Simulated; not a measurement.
# Charge state −1 of H_Cl in LiCl (Fm-3m), part 2 of 2

How does the lattice of LiCl (Fm-3m) respond to H_Cl at charge −1, and which states lie at the filling edge? The model is a cell of 54 host atoms with 1 Cl taken out and 1 H put in.

Plane-wave PAW DFT, PBE; relaxation and single points of a defect supercell at fixed charge in a uniform background.

So far: The starting structure; Relaxing the atoms, PBE.

## (3) Levels and charges at this geometry

Level of this step: plane-wave PAW DFT, PBE; single point of a charged defect supercell on the structure relaxed with PBE; PAW set soft_1.

Defect states can disperse in a cell of this size, so the energy is taken again at a 2×2×2 shifted mesh, on the relaxed structure. This run also reports how far each state near the gap is spread, and the spin density at the nuclei.

The sampling is now a 2×2×2 shifted mesh.

File qm1_M1.point/input.yaml:

```yaml
crystal:
  checkpoint: "../qm1_M1.relax_smeared.run"
  host: checkpoint
total_charge: -1
basis:
  ecutwfc: 420
  xc_grid: 2
hamiltonian:
  xc: pbe
  pseudopotentials: { kind: paw, paw: { folder: soft_1 } }
kpoints:
  mp_grid: { grid: [2, 2, 2], shift: [0.5, 0.5, 0.5] }
magnetization:
  spin_polarized: true
  initial_magnetization: 1
  spin_locking: { lock_magnetization: hard }
scf:
  occupations: { method: fermi_dirac, width: 0.01 }
  max_iter: 100
output:
  forces: true
  eigenvalues: true
  charged_corrections:
    epsilon: 3.15
    static_epsilon: 9.35
    defect_position: [0.5, 0.5, 0.5]
  eigenstates: { localisation: true }
  populations: true
  efg: {}
  band_densities: [{ bands: [v1, v1] }, { bands: [c1, c1] }]
  write_density: true
  write_potential: true
  volumetric_format: npy
  elf: true
checkpoint:
  read: "../qm1_M1.relax_smeared.run"
  write: "../qm1_M1.point.run"
  compress: false
  write_wavefunctions: false
  write_every: 100000
```

Started as:

```bash
$ dft run input.yaml --threads 4 --pin off --max-ram 7536MiB --backend cpu --events-out ev --progress --plain --runs-dir out
```

Numbers of over 12 decimals in the logs are rounded to 6 here.

The program printed:

```text
[...]
crystal.checkpoint: the structure is that of <dir>, a `relax` run, at its step 32: its result, under pbe at a charge of -1 e; 54 atoms read, 0 with a starting moment; crystal.structure_sha256 for this input is
[...]
Crystal: 54 atoms, lattice volume = 921.567 Å³
Basis set: ecut = 420 eV, 18053 PW (Γ), exchange–correlation on 150×150×150 points (8 copies of the dense FFT grid, shifted against one another)
Bands: 187, of which v1, the nominal top of the filled ones, is band 133 counted from 1 (132 counted from 0)
Symmetry: 1 space group operations
[...]
k-points: 4 of 8 (time reversal used)
[...]
Starting moments: Σ|m| = 1 μB on 54 of 54 sites; this step starts from the density that it was given
[...]
SCF iter   7: F=-33697.440927 eV  HF=-33697.440927 eV  |F-HF|=5.38e-10  |Δ(HF+E_count)|=   6.46e-9  Δρ=3.20e-7 (↑3.14e-7 ↓3.20e-7)  dr2=4.91e-9  dr2_m=5.15e-11  M=1.000 μB ∫|m|=1.031 μB  ethr=3.02e-11  ⟨swp⟩=9.0  Hψ=7960  notcnv=0
SCF 1 converged in 7 iterations: F = -33697.440927 eV  dr2 = 4.91e-9
[...]
SCF converged after 7 iterations
Stability checked in part: among states of this total moment the steps that led to this state did not find it unstable. No probe was made; neither looks for a lower state of another moment (fixed_total_moment; see scf.lower_state_search)
Magnetization: 1.0000 μB (133.0000 up, 132.0000 down)
Absolute magnetization: 1.0304 μB (∫|ρ↑−ρ↓|, with the PAW one-centre terms)
[...]
Per-site moments (μB) at R_I (Å): [(6.55621787161308e-5, 1.017123), (0.000380007, 1.046446), (0.000547463, 1.041531), [... 51 left out ...]
Free energy (F): -33697.440927 eV
[...]
Internal energy: -33697.440927 eV  (E = F + TS)
E sigma→0 (E₀):  -33697.440927 eV
Fermi energy:    6.803902 (↑ 6.921350, ↓ 4.798539) eV
[...]
--- Forces (eV/Å), atoms counted from 1 ---
  atom   1  Li    -0.00085648    -0.00102821    -0.00113999
  atom   2  Cl     0.00350892     0.00355110    -0.01255063
  [... 21 atoms left out ...]
  atom  24  Cl     0.01056101     0.01685833    -0.01507902
  [... 3 atoms left out ...]
  atom  28  H     -0.03063206    -0.03190707    -0.00899015
  atom  29  Li    -0.02083666    -0.02029205     0.02193653
  [... 3 atoms left out ...]
  atom  33  Li    -0.01568406     0.03204860     0.00074502
  atom  34  Cl     0.01628949     0.01116943     0.02061211
  atom  35  Li    -0.00237118     0.01786384     0.00182509
  [... 9 atoms left out ...]
  atom  45  Li     0.03227147    -0.01583310     0.00060044
  atom  46  Cl     0.01082088     0.01532353     0.01964192
  atom  47  Li     0.01754752    -0.00151583     0.00168137
  [... 3 atoms left out ...]
  atom  51  Li    -0.01987555    -0.01979073    -0.01433661
  [... 3 atoms left out ...]
  max |Σ_I F_I| component: 5.87e-6 eV/Å
--- PAW observables at the nuclei: V_zz in 10²¹ V/m², potentials from the cell's mean, atoms counted from 1 ---
  [... 46 lines on atoms farther from the defect left out ...]
  atom  24  Cl V_zz =    -1.671568   η = 0.5488   by run symmetry: allowed
            electrostatic potential = -1772.691556 V   contact ρ = 24273.766625 e/Å³   contact ρ_s (e/Å³): all electrons +0.029059, valence +0.029790
  [... 6 lines on atoms farther from the defect left out ...]
  atom  28  H  V_zz =    -0.194614   η = 0.1067   by run symmetry: allowed
[...]
atom  29  Li V_zz =    +0.162982   η = 0.2706   by run symmetry: allowed
[...]
atom  33  Li V_zz =    -0.091109   η = 0.1050   by run symmetry: allowed
[...]
atom  34  Cl V_zz =    -1.676610   η = 0.5470   by run symmetry: allowed
[...]
atom  35  Li V_zz =    -0.172865   η = 0.3889   by run symmetry: allowed
[...]
atom  45  Li V_zz =    -0.090931   η = 0.1071   by run symmetry: allowed
[...]
atom  46  Cl V_zz =    -1.673017   η = 0.5439   by run symmetry: allowed
[...]
atom  47  Li V_zz =    -0.173353   η = 0.3860   by run symmetry: allowed
[...]
atom  51  Li V_zz =    +0.164248   η = 0.2655   by run symmetry: allowed
[...]
--- Charged-cell corrections in eV (Makov–Payne, q = -1.000 e, ε = 3.150 of the electrons, 9.350 with the ions) ---
[...]
E_corr1          = +0.678384  (monopole, q²α_M/2εL)
  F Makov-Payne    = n/a  (the rows are of the electrons' constant alone; dft place-levels tells what screens the charge)
[...]
--- Band table (eV; the first three rows and the last of 8) ---
[...]
[... further k-points left out ...]
--- Löwdin populations: 54 sites ---
  site symbol       q [e]    m [muB]
     0     Li      2.3305     0.0010
     1     Cl      7.6259     0.0003
  [... 21 atoms left out ...]
    23     Cl      7.6272     0.0017
  [... 3 atoms left out ...]
    27      H      1.6402     0.0497
    28     Li      2.4145     0.1264
  [... 3 atoms left out ...]
    32     Li      2.4157     0.1317
    33     Cl      7.6273     0.0017
    34     Li      2.3282     0.0049
  [... 9 atoms left out ...]
    44     Li      2.4155     0.1314
    45     Cl      7.6273     0.0017
    46     Li      2.3283     0.0049
  [... 3 atoms left out ...]
    50     Li      2.4152     0.1274
  [... 3 atoms left out ...]
  spilling = 0.007170 (of n_electrons = 265.000000)
--- Band densities, each state counted as filled ---
  window                                       electrons  max residual (eV)  cut levels
  bands: [v1, v1]                    1.000000 + 1.000000             1.5e-4           0
  bands: [c1, c1]                    1.000000 + 1.000000             2.9e-4           0
```

Wall time 100 s (4 threads of Arm Neoverse V2, shared host); peak memory 3.5 GiB; 6.5 min of CPU time.

Under PBE at a 2×2×2 shifted mesh the largest force component on this structure is 0.04 eV/Å.

States next to the filling edge at the first k-point, on the run's own zero (eigenstates.tsv). The participation number counts the atoms that a state is spread over, of 54; bands count from 0.

| spin | band | energy (eV) | occupation | participation | largest share on | share |
| --- | --- | --- | --- | --- | --- | --- |
| down | 126 | 1.220 | 1.00 | 22.7 | Cl46 | 0.09 |
| down | 127 | 1.261 | 1.00 | 16.3 | Cl32 | 0.11 |
| down | 128 | 1.286 | 1.00 | 12.8 | Cl50 | 0.21 |
| down | 129 | 1.321 | 1.00 | 27.2 | Cl10 | 0.06 |
| down | 130 | 1.363 | 1.00 | 19.0 | Cl6 | 0.13 |
| down | 131 | 2.186 | 1.00 | 3.1 | H28 | 0.55 |
| down | 132 | 7.357 | 0.00 | 13.7 | Li29 | 0.13 |
| down | 133 | 7.994 | 0.00 | 49.6 | Li53 | 0.03 |
| down | 134 | 8.271 | 0.00 | 49.9 | Li27 | 0.03 |
| down | 135 | 8.297 | 0.00 | 21.5 | Li29 | 0.09 |
| down | 136 | 8.528 | 0.00 | 46.8 | Li51 | 0.05 |
| up | 127 | 1.254 | 1.00 | 16.6 | Cl10 | 0.11 |
| up | 128 | 1.283 | 1.00 | 12.6 | Cl50 | 0.21 |
| up | 129 | 1.317 | 1.00 | 27.5 | Cl6 | 0.06 |
| up | 130 | 1.360 | 1.00 | 19.1 | Cl6 | 0.13 |
| up | 131 | 2.037 | 1.00 | 3.5 | H28 | 0.51 |
| up | 132 | 6.186 | 1.00 | 8.6 | Li33 | 0.17 |
| up | 133 | 7.938 | 0.00 | 50.7 | Li53 | 0.03 |
| up | 134 | 7.977 | 0.00 | 15.1 | Li51 | 0.12 |
| up | 135 | 8.208 | 0.00 | 50.8 | Li29 | 0.03 |
| up | 136 | 8.438 | 0.00 | 38.5 | Li51 | 0.08 |
| up | 137 | 8.563 | 0.00 | 49.9 | Cl4 | 0.03 |

Under PBE at the first k-point of a 2×2×2 shifted mesh, the highest filled state is spin up, spread over 9 of 54 atoms, and the lowest empty one, 1.17 eV above it, is spin down, spread over 14 of 54 atoms.

Valence electrons by atom (Löwdin), nearest atoms first, with the excess over far atoms of the same element, which can also hold differences between inequivalent host sites (the log counts sites from 0):

| atom | distance from the centre (Å) | electrons | excess |
| --- | --- | --- | --- |
| H28 | 1.14 | 1.640 | - |
| Li51 | 1.58 | 2.415 | 0.090 |
| Li29 | 1.59 | 2.414 | 0.089 |
| Li47 | 2.59 | 2.328 | 0.003 |
| Li35 | 2.59 | 2.328 | 0.003 |
| Li45 | 2.63 | 2.416 | 0.090 |
| Li33 | 2.63 | 2.416 | 0.090 |
| Cl46 | 3.54 | 7.627 | 0.000 |

The largest moments in the atoms' spheres: Li33 0.05, Li45 0.04, H28 0.03, Cl26 0.02, Li29 0.01, Li51 0.01 μB.

Isotropic hyperfine couplings from the contact spin densities (Fermi contact term with core polarisation, no dipolar part), the largest:

| atom | isotope | distance from the centre (Å) | contact spin density (e/Å³) | A (MHz) |
| --- | --- | --- | --- | --- |
| H28 | 1H | 1.14 | 0.100 | 66.3 |
| Li33 | 7Li | 2.63 | 0.194 | 50.0 |
| Li45 | 7Li | 2.63 | 0.194 | 49.9 |
| Cl26 | 35Cl | 3.71 | 0.674 | 43.8 |
| Li51 | 7Li | 1.58 | 0.151 | 38.9 |
| Li29 | 7Li | 1.59 | 0.150 | 38.6 |
| Cl32 | 35Cl | 3.74 | 0.430 | 27.9 |
| Cl44 | 35Cl | 3.74 | 0.429 | 27.9 |
| Cl10 | 35Cl | 3.74 | 0.429 | 27.9 |
| Cl22 | 35Cl | 3.74 | 0.429 | 27.8 |

Spin density in the ac plane at fractional y = 0.500, through the centre, with atoms of Cl and H within 0.45 Å of it.

Ten even steps from '0' (-0.001 e/Å³) to '9' (0.064 e/Å³), each cell a mean:
```
0000000000000000000000000000000
0000000000000000000000000000000
0000000000000000000000000000000
0000000000000000000000000000000
0000000000000000000000000000000
0000000000000000000000000000000
0000000000001111000000000000000
0000000000001233210000000000000
0000000000000147521000000000000
0000000001100005531000000000000
0000010001232100000000000000000
0000011001356542100000000000000
0000001001357887532000000000000
0000000000136899975310000000000
0000000000023689998632000000000
0000000000001346787642100000000
0000000000000012455532100000000
0000000000000000012221000000000
0000000000000121000000000100000
0000000000000011210000001110000
0000000000000001010000000000000
0000000000000012100000000000100
0000000000000001100000000000000
0000000000000000000000000000000
```
Columns run along a (10.9 Å), rows up along c (10.9 Å). Atoms in or near the plane, at fractional coordinates: Cl at (0.16, 0.17), Cl at (0.16, 0.49), Cl at (0.17, 0.82), Cl at (0.50, 0.16), H at (0.50, 0.60), Cl at (0.50, 0.86), Cl at (0.84, 0.15), Cl at (0.83, 0.50), Cl at (0.84, 0.83).

ELF in the ac plane at fractional y = 0.500, through the centre, with atoms of Cl and H within 0.45 Å of it. It is the smooth field of the valence electrons, not physical close to the nuclei.

Ten even steps from '_' (0.15 × 1e-1) to '@' (9.97 × 1e-1), each cell a mean:
```
__..====--::________..--**####**--..______..--++++--..________
..++##%%%%##++::____..++%%%%%%%%%%**::____::**%%%%%%##==..____
..**%%%%%%%%%%##==__..++%%%%**++##%%**::__::##%%%%##%%%%**::__
__==%%%%**==**%%##--__::**%%##====##%%++....**%%##====##%%**..
__..**%%##====##%%**..__::**%%%%##%%%%##--__--##%%**==**%%%%==
..__::**%%%%%%%%%%##::____..==**##%%%%##--____--##%%%%%%%%%%**
..____..==##%%%%%%**::__..--::..::==++==..______::++##%%%%##++
__________..--++++--....++@@@@##==..________....____..--==--..
..--==++--..____..______==@@@@@@@@##::____::++**++--..________
--**%%%%%%##==..________..##@@@@@@@@##....==##%%%%%%**==..____
--##%%%%%%%%%%**--________--##@@@@@@%%--..==%%%%####%%%%++..__
..**%%##====##%%**::::--==++++**####++..__--##%%**--++%%##==__
__--##%%**==**%%%%==::==##%%%%##**==..____..++%%%%**++##%%##::
____--##%%%%%%%%%%++::::**@@@@@@@@##==..____..++##%%%%%%%%##==
______::++##%%%%##==..__::++%%@@@@@@%%==..____..--++######**--
____..____..--====..______::--++##%%%%**--..________::----::__
..--++++==::__________::======------==--::::--====::..________
--**%%%%%%##++::____..++##%%%%##++--..__..--**##%%##**==..____
--##%%%%##%%%%##--__..++%%%%%%%%%%##==..__--##%%%%%%%%%%++::__
..++%%%%==--##%%**::__--##%%**--**%%##--__..**%%##++++##%%++..
__::**%%##++**%%%%==__..++%%%%++==##%%**::__--##%%**--**%%##==
..__::**%%%%%%%%%%++..__..++##%%%%%%%%##==____==##%%%%%%%%%%**
..____..==**######==..______::++##%%##**--______--++##%%%%##++
__________..::----..__..::::......--==::..__________::==++==::
```
Columns run along a (10.9 Å), rows up along c (10.9 Å). Atoms in or near the plane, at fractional coordinates: Cl at (0.16, 0.17), Cl at (0.16, 0.49), Cl at (0.17, 0.82), Cl at (0.50, 0.16), H at (0.50, 0.60), Cl at (0.50, 0.86), Cl at (0.84, 0.15), Cl at (0.83, 0.50), Cl at (0.84, 0.83).

Valence density in the ac plane at fractional y = 0.500, through the centre, with atoms of Cl and H within 0.45 Å of it. It is the smooth field of the valence electrons, not physical close to the nuclei.

Ten even steps from '_' (0.0 e/Å³) to '@' (1.6 e/Å³), each cell a mean:
```
________________________..::::..______________________________
____..----::..__________::**%%##==..________..::----::________
__..--##@@%%++::________::%%@@##@@**..______..++%%@@##==..____
____--##@@**%%**::______..++@@**##@@==..____..==@@##**@@==..__
____..==@@####@@==..______..==%%@@@@++..______::**@@**@@%%--__
______..==##@@%%++..________..::====--..________::++%%%%**--..
__________::----::..______________..______________..::--::..__
__________________________......______________________________
__________________________..--++--..__________..______________
__..::----..______________..--##**::________::--==--..________
__..++%%@@##==..______________::--::________--##@@@@##--..____
__..==@@####%%==..__________________________::**@@**%%%%--____
____::**@@##@@##::____________________________--##%%%%@@++..__
______::++%%@@##--______________________________::++%%%%++::__
________..::--::..________________________________..::::::..__
______________________________________________________________
______..______________________________________________________
__..--====::..__________..----::..__________..::--::..________
__..++@@@@%%++..________--##@@%%**::________..==%%%%##--..____
__..==@@##**@@++..______::##@@**%%##::______..++@@%%##%%==..__
____..++@@##@@%%--______..==%%####@@++..______::##%%**@@##::__
______..==##%%**--..______..--**%%%%++..________::**%%@@##--..
__________..::::..____________..::--::..__________..::==--::__
______________________________________________________________
```
Columns run along a (10.9 Å), rows up along c (10.9 Å). Atoms in or near the plane, at fractional coordinates: Cl at (0.16, 0.17), Cl at (0.16, 0.49), Cl at (0.17, 0.82), Cl at (0.50, 0.16), H at (0.50, 0.60), Cl at (0.50, 0.86), Cl at (0.84, 0.15), Cl at (0.83, 0.50), Cl at (0.84, 0.83).

From the caveats of place-levels on the PBE run of this state at a 2×2×2 shifted mesh, each cut to its opening words:

- charge −1 (1 μB): its alignment with the host at atomic sites is doubtful: the cell is too small to show whether the defect's potential has decayed: take a larger one

## (4) Outcome

```json
{"charge": "−1", "total moment": "1.00 μB, locked in the input", "energy gained in the first finished relaxation of this state as set up": "0.80 eV, from the randomly displaced start", "largest displacement from the ideal sites": "1.14 Å", "neighbours of H28": "Li 1.81, Li 1.82, Li 1.85, Li 1.85, Cl 2.77, Cl 3.14, Cl 3.14, Cl 3.14, Cl 3.14 Å", "correction by place-levels, image charge and alignment (PBE)": "0.41 eV", "move of H28 off its site": "1.14 Å", "highest filled state at the first k-point": "spin up, spread over 9 of 54 atoms", "lowest empty state at the first k-point": "1.17 eV above it, spin down, spread over 14 of 54 atoms", "largest contact hyperfine coupling": "66 MHz (1H, H28)"}
```

**Reading.** At charge −1 the cell relaxes by 0.80 eV from its start (a figure that depends in part on that start) in its first finished relaxation; after the last one (PBE) atoms stand up to 1.14 Å from the ideal sites; at the first k-point the highest filled state is spread over 9 of 54 atoms and the lowest empty one lies 1.17 eV above it. place-levels (PBE) holds charge −1 at 1 μB, and puts (+1/−1) at 3.56 eV above the valence top, with a gap of 6.26 eV. The energy fell by 0.801 eV from the randomly displaced start; against the sites as typed, H28 ends farthest off, by 1.14 Å, once the mean shift is taken out. H28 ends 1.14 Å from where it was put, so the defect's name tells the start alone. Against a neutral run at the same places, place-levels reads the difference in charge as narrow (0.67 Å where it is widest against the cell, wide from 1.54 Å); the carrier so read can be that of either run. Keep in mind: PBE makes the gap too small and tends to spread out bound carriers.

[Logs are printed without paths, hosts, clocks, repeated set-up lines and the standing remarks that a program may print on its own settings, such as how far it seeks lower states.]

[Hosts, paths, dates, database ids (printed as entryN), source tags and the programs' standing remarks are cut or masked in the printed files.]

[A defect's name tells the site on which it was built; relaxed atoms can leave that site.]

[For some hosts the program warned that the k-mesh of the response run may be too coarse for force constants and the static dielectric constant; such warnings are not shown here.]
